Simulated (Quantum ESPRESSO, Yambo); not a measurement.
Two runs on InP (F-43m).

Symmetry: F-43m, No. 216, cubic system. The conventional cell has a = 5.869 Å, b = 5.869 Å, c = 5.869 Å, α = 90.00°, β = 90.00°, γ = 90.00°. In has 4 P at 2.54 Å nearest. Nearest to P lie 4 In at 2.54 Å. Farther neighbours are not listed.

```cif
data_structure
_symmetry_space_group_name_H-M 'P 1'
_symmetry_Int_Tables_number 1
_cell_length_a 4.1498
_cell_length_b 4.1498
_cell_length_c 4.1498
_cell_angle_alpha 60.000
_cell_angle_beta 60.000
_cell_angle_gamma 60.000
_cell_volume 50.53
loop_
_atom_site_label
_atom_site_type_symbol
_atom_site_fract_x
_atom_site_fract_y
_atom_site_fract_z
_atom_site_occupancy
In1 In 0.00000 0.00000 0.00000 1
P2 P 0.25000 0.25000 0.25000 1
```

The cell and positions come from the Crystallography Open Database and are kept as given unless a step says otherwise.

The first (Yambo, G0W0 on PBE, norm-conserving files, 4×4×4 mesh, 127 bands, screening to 197.3 eV, Godby-Needs plasmon pole) moved the gap on the mesh from 0.69 eV to 1.37 eV.

**Question.** What gap does the second give (Yambo, evGW0 on PBE, norm-conserving files, 4×4×4 mesh, 127 bands, screening to 197.3 eV, Godby-Needs plasmon pole, carried to self-consistency)?

1.45 eV, that is +0.07 eV from the first. Updating the levels in G widens the gap a little.

The 4×4×4 mesh is coarse for this cell, which bears on the long-range parts of exchange and screening.

The many-body steps are scalar-relativistic: spin-orbit coupling is not in them.

Measured cost of this study's runs, whether or not they are used above (PBE, InP, 2 atoms, cutoff 80 Ry), all on 4 MPI ranks of Arm Neoverse V1, shared host:

| program | run | k-mesh | bands | screening cutoff | frequencies | wall time |
| --- | --- | --- | --- | --- | --- | --- |
| Quantum ESPRESSO's pw.x | SCF | 6×6×6 | – | – | – | 5.9 s |
| Quantum ESPRESSO's pw.x | states at fixed density | 4×4×4 | 127 | – | – | 9.6 s |

Each time is that of one step. Some steps read the files of earlier runs, which need not all be listed here.

[Paths, hosts, dates, memory and timing lines, banners, echoed tables and standing remarks are left out of the program output.]

[Logs are printed without paths, hosts, clocks, repeated set-up lines and the standing remarks that a program may print on its own settings, such as how far it seeks lower states.]

[Runs of the session that timed out or met a known fault of the program may be left out.]

[Hosts, paths, dates, database ids (printed as entryN), source tags and the programs' standing remarks are cut or masked in the printed files.]

[This study's Quantum ESPRESSO runs used version 7.5.]
